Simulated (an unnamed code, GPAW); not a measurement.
# Cd2SO (model structure): what the settings do to the optical spectrum, part 2 of 2

Settings are changed, step by step, from a base run on Cd2SO (model structure). The cell was made here by substitution or stacking, whether or not such a phase is known. It was built so: 1 of the 2 S atoms of the cell replaced by O in the P6_3mc structure of CdS. The cell is first relaxed with the unnamed code.

GPAW 26.7.0; DFT, PBE, plane-wave PAW (GPAW data sets), scalar-relativistic, RPA, optical limit.

So far. Step 3 (Ground state): There are states at the Fermi level within the smearing, so the occupations stay smeared and the carriers get a Drude term. Step 6 (Carrier damping, 0.01 eV): The centre of weight of the strongest loss peak stays at 16.5 eV.

## 8. Coarser mesh, 6×6×6

A change of the response mesh tests the sum over the zone.

This step: DFT, PBE, plane-wave PAW (GPAW data sets), scalar-relativistic, bands at fixed density (GPAW 26.7.0).

File nscf.py:

```python
from ase.dft.bandgap import bandgap
from gpaw import GPAW, FermiDirac

calc = GPAW('gs.gpw').fixed_density(kpts={'size': (6, 6, 6), 'gamma': True}, nbands=65, convergence={'bands': 59},
                                    occupations=FermiDirac(0.05), txt='nscf.txt')
print('gap (eV)', bandgap(calc, output=None)[0])
print('direct gap (eV)', bandgap(calc, direct=True, output=None)[0])
print('top band over the Fermi level (eV)', min(calc.get_eigenvalues(kpt=k)[58] for k in range(len(calc.get_ibz_k_points()))) - calc.get_fermi_level())
calc.write('full.gpw', mode='all')
```

Command:

```bash
> OMP_NUM_THREADS=1 python nscf.py
```

Numbers of over 12 decimals in the logs are rounded to 6 here.

What it wrote:

```text
Diagonalizing LCAO Hamiltonian
Converting LCAO to pw mode
convergence criteria:
- Maximum integral of absolute [eigenst]ate change: 4e-08 eV^2 / valence electron
maximum number of iterations: 150

SCF iterations
|iter     |      energy | eigst |  dens |
|iter:   1||             | +3.37 |       |
|iter:   2||             | +2.18 |       |
|iter:   3||             | +1.03 |       |
[...]
|iter:  12||             | -6.16 |       |
|iter:  13||             | -6.79 |       |
|iter:  14||             | -7.41c|       |
SCF steps: 14
  __  _  _
 | _ |_)|_||  |
 |__||  | ||/\| - 26.7.0

Versions:
  Python: 3.12.14
  ASE:    3.29.0
  Numpy:  2.5.5
  Scipy:  1.18.1
  Libxc:  7.0.0

Input parameters:
  mode=PW(ecut=400.0),
  convergence={'bands': 59},
  gpts=array([20, 20, 30]),
  kpts=MonkhorstPack(size=(6, 6, 6), gamma=True),
  maxiter=150,
  nbands=65,
  occupations=Occupations(name='fermi-dirac', width=0.05, fixmagmom=False),
  parallel={},
  xc=XC(name='PBE')

--- standard output ---
gap (eV) 0.0
direct gap (eV) 0.0
top band over the Fermi level (eV) 30.828761
```

## 9. Dielectric function on the coarser mesh, 6×6×6

The spectrum is a sum over the zone, so the mesh is the first thing to converge.

This step: DFT, PBE, plane-wave PAW (GPAW data sets), scalar-relativistic, RPA, optical limit (GPAW 26.7.0).

File df.py:

```python
from gpaw.response.df import DielectricFunction

df = DielectricFunction('full.gpw', frequencies={'type': 'nonlinear', 'domega0': 0.03, 'omega2': 8},
                        ecut=50,
                        eta=0.05,
                        nbands=59,
                        rate=0.03,
                        txt='df.txt')
for direction in ['x']:
    df.get_dielectric_function(xc='RPA', direction=direction, filename=f'df_{direction}.csv')
```

Command:

```bash
> OMP_NUM_THREADS=1 python df.py
```

What it wrote:

```text
Using integrator: PointIntegrator
NonLinearFrequencyDescriptor(from 0.000 to 50.622 eV, 467 points)
Nonperiodic BCs:  [False False False]
Using integrator: PointIntegrator
NonLinearFrequencyDescriptor(from 0.000 to 50.622 eV, 467 points)
Nonperiodic BCs:  [False False False]
Using integrator: PointIntegrator

Calculating chi0 body with:
    Ground state adapter containing:
    Number of spins: 1
    Number of kpoints: 216
    Number of irreducible kpoints: 34
    Number of completely occupied states: 16
    Number of partially occupied states: 19

[...]
Integral kind: spectral function wings

Calculating drude chi0 with:
    Number of frequency points:467
    Plasma frequency decay rate: 0.03 eV

    Ground state adapter containing:
    Number of spins: 1
    Number of kpoints: 216
    Number of irreducible kpoints: 34
    Number of completely occupied states: 16
    Number of partially occupied states: 19

Symmetries of q_c:
    Direct symmetries (Uq -> q): 6
    Indirect symmetries (TUq -> q): 6
In total 12 allowed symmetries.

34 groups of equivalent kpoints. 84.259259% reduction.

Integral kind: intraband
Plasma frequency:
[[0.12+0.j 0.  +0.j 0.  +0.j]
 [0.  -0.j 0.12+0.j 0.  +0.j]
 [0.  +0.j 0.  +0.j 0.58-0.j]]
```

Read-outs, printed or worked out from the files:

| Item | Value |
| --- | --- |
| centre of weight of the strongest loss peak in the window | 16.44 eV |

The sum runs over mesh points 0.31 Å⁻¹ apart with no interpolation, so peaks are partly noise of the mesh, and the Drude plasma energy, a sum over the Fermi surface, isn't converged.

The Im ε has structure finer than the step of the table below, so its rows give means over 0.5 eV, whole bins alone (the curve runs from 0.305 to 29.9 eV). Peaks (eV: height): base run 0.62: 4.25, 3.59: 4.24, 3.89: 4.42, 4.11: 4.20, 5.12: 4.56, 6.23: 4.76, 7.27: 5.60; dielectric function on the coarser mesh, 6×6×6 4.24: 4.92, 4.61: 6.47, 5.12: 4.48, 5.71: 4.82, 6.02: 5.22, 6.87: 6.42, 8.64: 4.61.

The runs together. The Im ε by photon energy; means over each step:

```csv
photon energy (eV),base run,"dielectric function on the coarser mesh, 6×6×6"
1.0,2.04,2.03
1.5,1.75,1.85
2.0,1.80,1.26
2.5,2.02,2.58
3.0,2.24,2.80
3.5,2.96,2.72
4.0,3.60,3.00
4.5,3.17,4.58
5.0,4.19,3.76
5.5,3.18,3.06
6.0,3.95,4.04
6.5,3.81,3.28
7.0,4.76,5.27
7.5,4.09,3.29
8.0,3.21,3.45
8.5,3.83,4.23
9.0,3.48,3.47
9.5,2.93,3.06
10.0,1.97,1.91
10.5,2.09,2.03
11.0,1.76,1.77
11.5,1.52,1.35
12.0,1.44,1.45
12.5,1.32,1.29
13.0,1.12,1.20
13.5,0.960,1.02
14.0,0.775,0.777
14.5,0.812,0.799
15.0,0.786,0.735
15.5,0.709,0.714
16.0,0.639,0.672
16.5,0.579,0.609
17.0,0.614,0.565
17.5,0.550,0.530
18.0,0.543,0.532
18.5,0.467,0.483
19.0,0.456,0.460
19.5,0.448,0.479
20.0,0.478,0.470
20.5,0.483,0.459
21.0,0.467,0.480
21.5,0.449,0.460
22.0,0.413,0.405
22.5,0.426,0.432
23.0,0.403,0.395
23.5,0.382,0.363
24.0,0.344,0.355
24.5,0.356,0.357
25.0,0.364,0.373
25.5,0.380,0.374
26.0,0.390,0.399
26.5,0.358,0.364
27.0,0.319,0.323
27.5,0.291,0.281
28.0,0.284,0.273
28.5,0.295,0.289
29.0,0.293,0.293
29.5,0.292,0.291
```

The centre of weight of the strongest loss peak goes from 16.5 to 16.4 eV.

## 10. Results

| Item | Value |
| --- | --- |
| centre of weight of the strongest loss peak in the window, first axis | 16.5 eV |

In words: The centre of weight of the loss peak changes by under 1 % in “dielectric function on the coarser mesh, 6×6×6” and “carrier damping, 0.01 eV”. The carriers' damping of 0.03 eV is typed, not computed; it shapes the response at the lowest energies. In this version of GPAW the matrix elements of the optical limit are incomplete, which can lower ε − 1 by up to a tenth where first-row anions or d states rule, and shift it by more in d metals. GPAW's carrier term has the form −ωp²/(ω + i·rate)², which damps like twice the rate and fails at low energy, so the curves leave the lowest energies out. In the base run the sum runs over mesh points 0.16 Å⁻¹ apart with no interpolation, so peaks are partly noise of the mesh, and the Drude plasma energy, a sum over the Fermi surface, isn't converged.

[Machine, clock and banner lines and Python warnings are left out of the logs.]

[Logs are printed without paths, hosts, clocks, repeated set-up lines and the standing remarks that a program may print on its own settings, such as how far it seeks lower states.]

[Hosts, paths, dates, database ids (printed as entryN), source tags and the programs' standing remarks are cut or masked in the printed files.]
